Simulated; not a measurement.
## YF3 (Pnma): V_Y, q = +1

Aim: the structure, spin and electronic states of V_Y in YF3 (Pnma) with charge +1. The model is a cell of 64 host atoms with 1 Y taken out.

Calculated with an electronic-structure code; plane-wave PAW DFT, PBEsol and r2SCAN; relaxation and single points of a defect supercell at fixed charge in a uniform background.

Report form: the programs' logs are mostly left out.

### Step 1. The starting structure

The cell holds 63 atoms: 15 Y and 48 F. Cell: a = 9.320 Å, b = 9.320 Å, c = 8.738 Å, α = 90.0°, β = 90.0°, γ = 85.6°. It derives from YF3 (space group Pnma). Nearest the centre at fractional (0.560, 0.690, 0.719): F53 at 2.28 Å, F41 at 2.28 Å, F57 at 2.28 Å, F44 at 2.28 Å, F61 at 2.28 Å, F48 at 2.29 Å, F46 at 2.30 Å, F63 at 2.30 Å. The cell carries charge +1.

As a file:

```xyz
63
Lattice="6.3310 6.8394 0.0000 -6.3310 6.8394 0.0000 0.0000 0.0000 8.7381" Properties=species:S:1:pos:R:3 pbc="T T T"
Y    -2.3368    5.1295    4.1010
Y     3.9943    5.1295    4.1010
Y    -0.8287    1.7098    1.9165
Y    -0.8287    8.5492    1.9165
Y     0.8287    5.1295    2.4525
Y     0.8287   11.9689    2.4525
Y    -3.9943    8.5492    0.2680
Y     2.3368    8.5492    0.2680
F     1.0450    2.9878    1.6515
F     1.0450    9.8272    1.6515
F     2.1205    3.8515    3.8360
F     2.1205   10.6909    3.8360
F    -2.1205    7.2712    0.5330
F     4.2105    7.2712    0.5330
F    -1.0450    6.4075    2.7175
F     5.2860    6.4075    2.7175
F    -3.0192    8.5492    2.5753
F     3.3118    8.5492    2.5753
F    -0.1463    5.1295    0.3908
F    -0.1463   11.9689    0.3908
F     0.1463    1.7098    3.9782
F     0.1463    8.5492    3.9782
F    -3.3118    5.1295    1.7937
F     3.0192    5.1295    1.7937
F    -5.2860    7.2712    1.6515
F     1.0450    7.2712    1.6515
F    -4.2105    6.4075    3.8360
F     2.1205    6.4075    3.8360
F    -2.1205    2.9878    0.5330
F    -2.1205    9.8272    0.5330
F    -1.0450    3.8515    2.7175
F    -1.0450   10.6909    2.7175
Y    -2.3368    5.1295    8.4700
Y     3.9943    5.1295    8.4700
Y    -0.8287    1.7098    6.2855
Y     0.8287    5.1295    6.8216
Y     0.8287   11.9689    6.8216
Y    -3.9943    8.5492    4.6370
Y     2.3368    8.5492    4.6370
F     1.0450    2.9878    6.0206
F     1.0450    9.8272    6.0206
F     2.1205    3.8515    8.2051
F     2.1205   10.6909    8.2051
F    -2.1205    7.2712    4.9020
F     4.2105    7.2712    4.9020
F    -1.0450    6.4075    7.0865
F     5.2860    6.4075    7.0865
F    -3.0192    8.5492    6.9444
F     3.3118    8.5492    6.9444
F    -0.1463    5.1295    4.7598
F    -0.1463   11.9689    4.7598
F     0.1463    1.7098    8.3472
F     0.1463    8.5492    8.3472
F    -3.3118    5.1295    6.1627
F     3.0192    5.1295    6.1627
F    -5.2860    7.2712    6.0206
F     1.0450    7.2712    6.0206
F    -4.2105    6.4075    8.2051
F     2.1205    6.4075    8.2051
F    -2.1205    2.9878    4.9020
F    -2.1205    9.8272    4.9020
F    -1.0450    3.8515    7.0865
F    -1.0450   10.6909    7.0865
```

Known beforehand: the electronic dielectric constant, (2.82, 2.74, 2.68), and the static one, (10.04, 9.91, 15.72), from a response run on this crystal (DFPT, PBEsol) at that run's own cell.

The cell's shortest repeat is 8.7 Å.

The total moment is held at 2 μB.

### Step 2. Relaxation, PBEsol

Random displacements of about 0.05 Å break the site symmetry at the start, so that the relaxation can reach a distorted minimum if there is one. Forces are taken at one point at (¼, ¼, ¼). The cell holds 1 electron fewer than the neutral one, with a uniform background that keeps it neutral on the whole. The moment is locked at 2 μB to get this spin state; other moments, where tried, are runs of their own.

Input file qp1_M2.relax/input.yaml:

```yaml
crystal:
  lattice:
    - [6.33103595, 6.83936158, 0.0]
    - [-6.33103595, 6.83936158, 0.0]
    - [0.0, 0.0, 4.36903083]
  atoms:
    - { symbol: "Y", position: [0.19045052, 0.55954948, 0.93865484] }
    - { symbol: "Y", position: [0.69045052, 0.05954948, 0.93865484] }
    - { symbol: "Y", position: [0.05954948, 0.19045052, 0.43865484] }
    - { symbol: "Y", position: [0.55954948, 0.69045052, 0.43865484] }
    - { symbol: "Y", position: [0.44045052, 0.30954948, 0.56134516] }
    - { symbol: "Y", position: [0.94045052, 0.80954948, 0.56134516] }
    - { symbol: "Y", position: [0.30954948, 0.94045052, 0.06134516] }
    - { symbol: "Y", position: [0.80954948, 0.44045052, 0.06134516] }
    - { symbol: F, position: [0.30095837, 0.13589913, 0.3780092] }
    - { symbol: F, position: [0.80095837, 0.63589913, 0.3780092] }
    - { symbol: F, position: [0.44904163, 0.11410087, 0.8780092] }
    - { symbol: F, position: [0.94904163, 0.61410087, 0.8780092] }
    - { symbol: F, position: [0.36410087, 0.69904163, 0.1219908] }
    - { symbol: F, position: [0.86410087, 0.19904163, 0.1219908] }
    - { symbol: F, position: [0.38589913, 0.55095837, 0.6219908] }
    - { symbol: F, position: [0.88589913, 0.05095837, 0.6219908] }
    - { symbol: F, position: [0.38655222, 0.86344778, 0.58945129] }
    - { symbol: F, position: [0.88655222, 0.36344778, 0.58945129] }
    - { symbol: F, position: [0.36344778, 0.38655222, 0.08945129] }
    - { symbol: F, position: [0.86344778, 0.88655222, 0.08945129] }
    - { symbol: F, position: [0.13655222, 0.11344778, 0.91054871] }
    - { symbol: F, position: [0.63655222, 0.61344778, 0.91054871] }
    - { symbol: F, position: [0.11344778, 0.63655222, 0.41054871] }
    - { symbol: F, position: [0.61344778, 0.13655222, 0.41054871] }
    - { symbol: F, position: [0.11410087, 0.94904163, 0.3780092] }
    - { symbol: F, position: [0.61410087, 0.44904163, 0.3780092] }
    - { symbol: F, position: [0.13589913, 0.80095837, 0.8780092] }
    - { symbol: F, position: [0.63589913, 0.30095837, 0.8780092] }
    - { symbol: F, position: [0.05095837, 0.38589913, 0.1219908] }
    - { symbol: F, position: [0.55095837, 0.88589913, 0.1219908] }
    - { symbol: F, position: [0.19904163, 0.36410087, 0.6219908] }
    - { symbol: F, position: [0.69904163, 0.86410087, 0.6219908] }
  supercell: [1, 1, 2]
  defects: [{ vacancy: 35 }]
total_charge: 1
basis:
  ecutwfc: 420
  xc_grid: 2
hamiltonian:
  xc: pbesol
kpoints:
  mp_grid: { grid: [1, 1, 1], shift: [0.25, 0.25, 0.25] }
magnetization:
  spin_polarized: true
  initial_magnetization: 2
  spin_locking: { lock_magnetization: hard }
scf:
  occupations: { method: fixed }
  max_iter: 100
output:
  forces: true
  charged_corrections: { epsilon: [2.82, 2.74, 2.68], static_epsilon: [10.04, 9.91, 15.72] }
relax:
  f_tol: 0.02
  max_steps: 80
  random_displacement: { amplitude: 0.05, seed: 775 }
checkpoint:
  write: "../qp1_M2.relax.run"
  compress: false
  write_wavefunctions: true
  write_every: 100000
```

On the command line:

```sh
dft run input.yaml --threads 8 --pin off --max-ram 14131MiB --backend cpu --events-out ev --progress --plain --runs-dir out
```

Wall time 5.4 min (8 threads of Arm Neoverse V1, shared host); peak memory 2.8 GiB; 41 min of CPU time.

The steps of the relaxation:

```
step  energy less that of the first step (eV)  largest force component (eV/Å)
   1                                   0.0000                          0.9681
   2                                  -0.8693                          0.4164
   3                                  -1.0599                          0.1916
   4                                  -1.1221                          0.1939
   5                                  -1.1765                          0.2056
   6                                  -1.2241                          0.1759
   7                                  -1.2440                          0.2003
   8                                  -1.2730                          0.1036
   9                                  -1.2758                          0.0663
  10                                  -1.2788                          0.0139
  11                                  -1.2788                          0.0131
```

The atoms that moved most (Å, from the sites as typed, ahead of the random displacement):

```
atom      dx      dy      dz  length
 F17   0.277  -0.001   0.383   0.472
 F44   0.185  -0.173   0.265   0.366
 F61   0.181   0.174   0.255   0.358
 F48  -0.285   0.009  -0.042   0.288
 F22   0.169   0.002  -0.216   0.274
 F63  -0.160  -0.068  -0.136   0.220
 F46  -0.162   0.073  -0.127   0.218
 F53   0.041  -0.078   0.173   0.194
```

The largest force component ends at 0.0131 eV/Å, within the tolerance of 0.02 eV/Å. The energy fell by 1.28 eV, counted from the randomly displaced start.

The atoms nearest to the centre after the run:

```
atom  distance (Å)
 F44         2.141
 F61         2.149
 F46         2.208
 F63         2.210
 F57         2.417
 F41         2.423
 F53         2.455
 F48         2.551
```

### Step 3. Single point on the relaxed structure

Defect states can disperse in a cell of this size, so the energy is taken again at a 2×2×2 shifted mesh, on the relaxed structure. This run also reports how far each state near the gap is spread, and the spin density at the nuclei.

The sampling is now a 2×2×2 shifted mesh.

Input file qp1_M2.point/input.yaml:

```yaml
crystal:
  checkpoint: "../qp1_M2.relax.run"
  host: checkpoint
total_charge: 1
basis:
  ecutwfc: 420
  xc_grid: 2
hamiltonian:
  xc: pbesol
kpoints:
  mp_grid: { grid: [2, 2, 2], shift: [0.5, 0.5, 0.5] }
magnetization:
  spin_polarized: true
  initial_magnetization: 2
  spin_locking: { lock_magnetization: hard }
scf:
  occupations: { method: fermi_dirac, width: 0.01 }
  max_iter: 100
output:
  forces: true
  eigenvalues: true
  charged_corrections:
    epsilon: [2.82, 2.74, 2.68]
    static_epsilon: [10.04, 9.91, 15.72]
    defect_position: [0.559549, 0.690451, 0.719327]
  eigenstates: { localisation: true }
  populations: true
  efg: {}
checkpoint:
  read: "../qp1_M2.relax.run"
  write: "../qp1_M2.point.run"
  compress: false
  write_wavefunctions: false
  write_every: 100000
```

The job ended after 1.9 min (8 threads; peak memory 7.8 GiB).

Under PBEsol at a 2×2×2 shifted mesh the largest force component on this structure is 0.06 eV/Å.

From eigenstates.tsv, first k-point; energies on the run's zero. The participation number counts the atoms that a state is spread over, of 63; bands count from 0.

```
spin  band  energy (eV)  occupation  participation  largest share on  share
down   243        4.783        1.00           24.2               F48   0.08
down   244        4.796        1.00           19.8               F48   0.15
down   245        4.822        1.00           24.0               F21   0.11
down   246        4.833        1.00           27.8               F54   0.08
down   247        4.860        1.00           22.2               F40   0.10
down   248        4.889        0.95           12.6               F48   0.22
down   249        4.937        0.12            9.6               F57   0.24
down   250        5.589        0.00            5.1               F44   0.28
down   251        5.609        0.00            4.8               F61   0.29
down   252       12.865        0.00            8.2                Y7   0.33
down   253       12.943        0.00           19.0                Y1   0.13
  up   245        4.745        1.00           24.6               F40   0.10
  up   246        4.764        1.00           22.8               F21   0.11
  up   247        4.786        1.00           19.4               F54   0.13
  up   248        4.806        1.00           27.5               F41   0.08
  up   249        4.818        1.00           21.1               F21   0.10
  up   250        4.873        0.99           10.5               F41   0.22
  up   251        4.957        0.02            6.9               F53   0.25
  up   252       12.859        0.00            8.3                Y7   0.32
  up   253       12.937        0.00           18.9                Y1   0.14
  up   254       13.038        0.00           19.1                Y5   0.14
  up   255       13.080        0.00           25.0                Y6   0.10
```

Löwdin populations of the atoms near the centre, and their excess over far atoms of the same element, which can also hold differences between inequivalent host sites (the log counts sites from 0):

```
atom  distance from the centre (Å)  electrons  excess
 F44                          2.14      7.208  -0.201
 F61                          2.15      7.208  -0.201
 F46                          2.21      7.227  -0.182
 F63                          2.21      7.231  -0.178
 F57                          2.42      7.309  -0.101
 F41                          2.42      7.307  -0.102
 F53                          2.46      7.320  -0.089
 F48                          2.55      7.380  -0.029
```

The largest moments in the atoms' spheres: F61 0.46, F44 0.46, F46 0.42, F63 0.41, F41 -0.22, F53 -0.21 μB.

Contact couplings A = (2/3) μ0 ge μB gN μN ρs / (2S h), for each element's most abundant magnetic isotope:

```
atom  isotope  distance from the centre (Å)  contact spin density (e/Å³)  A (MHz)
 F63      19F                          2.21                        0.570    177.6
 F46      19F                          2.21                        0.563    175.5
 F44      19F                          2.14                        0.513    160.0
 F61      19F                          2.15                        0.512    159.6
 F41      19F                          2.42                      -0.0569    -17.8
 F26      19F                          4.69                      -0.0504    -15.7
 F57      19F                          2.42                       0.0467     14.6
 F20      19F                          4.33                       0.0426     13.3
 F19      19F                          4.34                       0.0359     11.2
 F53      19F                          2.46                      -0.0353    -11.0
```

### Step 4. Single point, r2SCAN

r2SCAN on the same structure is run to see how far the result rests on the functional, though not on the errors that semilocal functionals share; the sampling changes too, to one point at (¼, ¼, ¼), so differences hold both changes.

The sampling is now one point at (¼, ¼, ¼).

Input file qp1_M2.r2scan/input.yaml:

```yaml
crystal:
  checkpoint: "../qp1_M2.relax.run"
  host: checkpoint
total_charge: 1
basis:
  ecutwfc: 500
  xc_grid: 2
hamiltonian:
  xc: r2scan
kpoints:
  mp_grid: { grid: [1, 1, 1], shift: [0.25, 0.25, 0.25] }
magnetization:
  spin_polarized: true
  initial_magnetization: 2
  spin_locking: { lock_magnetization: hard }
scf:
  occupations: { method: fermi_dirac, width: 0.01 }
  max_iter: 100
output:
  forces: true
  eigenvalues: true
  charged_corrections:
    epsilon: [2.82, 2.74, 2.68]
    static_epsilon: [10.04, 9.91, 15.72]
    defect_position: [0.559549, 0.690451, 0.719327]
checkpoint:
  write: "../qp1_M2.r2scan.run"
  compress: false
  write_wavefunctions: false
  write_every: 100000
```

Run time: 87 s. Hardware: 8 threads; peak memory 3.4 GiB; 11 min of CPU time.

Under r2SCAN at one point at (¼, ¼, ¼) the largest force component on this structure is 0.29 eV/Å, so it isn't at rest in these settings. Filled and empty levels lie 0.05 eV apart, against 0.03 eV under PBEsol at the same k-points.

The largest moments in the atoms' spheres: F61 0.49, F44 0.49, F46 0.43, F63 0.43, F53 -0.30, F41 -0.26 μB.

From the caveats of place-levels on the PBEsol run of this state at a 2×2×2 shifted mesh, each cut to its opening words:

- charge +1 (2 μB): it parts from the run at its places by a charge that spreads by about 1.9 Å along one vector (1.5 Å or more is wide), by the spins about the atoms, where the [...]
- charge +1 (2 μB): a band-filling correction moves a carrier to the host's band edge, which changes its energy by -0.002 eV
- charge +1 (2 μB): the far atoms show a dipole or second moment of the defect's charge, for which the correction takes or leaves out 0.114 eV: further moments aren't read, and [...]
- charge +1 (2 μB): its moments are held at its close (magnetization.spin_locking), by a field of 0.001 eV a Bohr magneton, and its energy and levels are of the state that this [...]

### Step 5. Outcome

| Quantity | Value |
| --- | --- |
| charge | +1 |
| total moment | 2.00 μB, locked in the input |
| energy gained in the first finished relaxation of this state as set up | 1.28 eV, from the randomly displaced start |
| largest displacement from the ideal sites (PBEsol) | 0.47 Å |
| atoms nearest to the centre (PBEsol) | F 2.14, F 2.15, F 2.21, F 2.21, F 2.42, F 2.42, F 2.46 Å |
| states at the filling edge | filled in part |
| largest moment in an atom's sphere | 0.46 μB on F61; 2 others come within a tenth of that |
| largest moment in an atom's sphere | 0.49 μB on F61; 1 other comes within a tenth of that |

In words: At charge +1 the cell relaxes by 1.28 eV from its start (a figure that depends in part on that start) in its first finished relaxation; after the last one (PBEsol) atoms stand up to 0.47 Å from the ideal sites. place-levels (PBEsol) holds charge +1 at 2 μB (lowest) and 0 μB (0.38 eV over the lowest), and puts (+1/0) at -0.01 eV (with band filling) above the valence top, with a gap of 7.89 eV. The energy fell by 1.279 eV from the randomly displaced start; against the sites as typed, F17 ends farthest off, by 0.47 Å. Against a neutral run at the same places, place-levels reads the difference in charge as wide (1.92 Å where it is widest against the cell, wide from 1.51 Å); the carrier so read can be that of either run. Under PBEsol at a 2×2×2 shifted mesh, some levels at the filling edge are filled in part, under a smearing of 0.01 eV. What this leaves open: the images are only 8.7 Å apart; PBEsol makes the gap too small and tends to spread out bound carriers.

[Logs are printed without paths, hosts, clocks, repeated set-up lines and the standing remarks that a program may print on its own settings, such as how far it seeks lower states.]

[Hosts, paths, dates, database ids (printed as entryN), source tags and the programs' standing remarks are cut or masked in the printed files.]

[A defect's name tells the site on which it was built; relaxed atoms can leave that site.]

[For some hosts the program warned that the k-mesh of the response run may be too coarse for force constants and the static dielectric constant; such warnings are not shown here.]
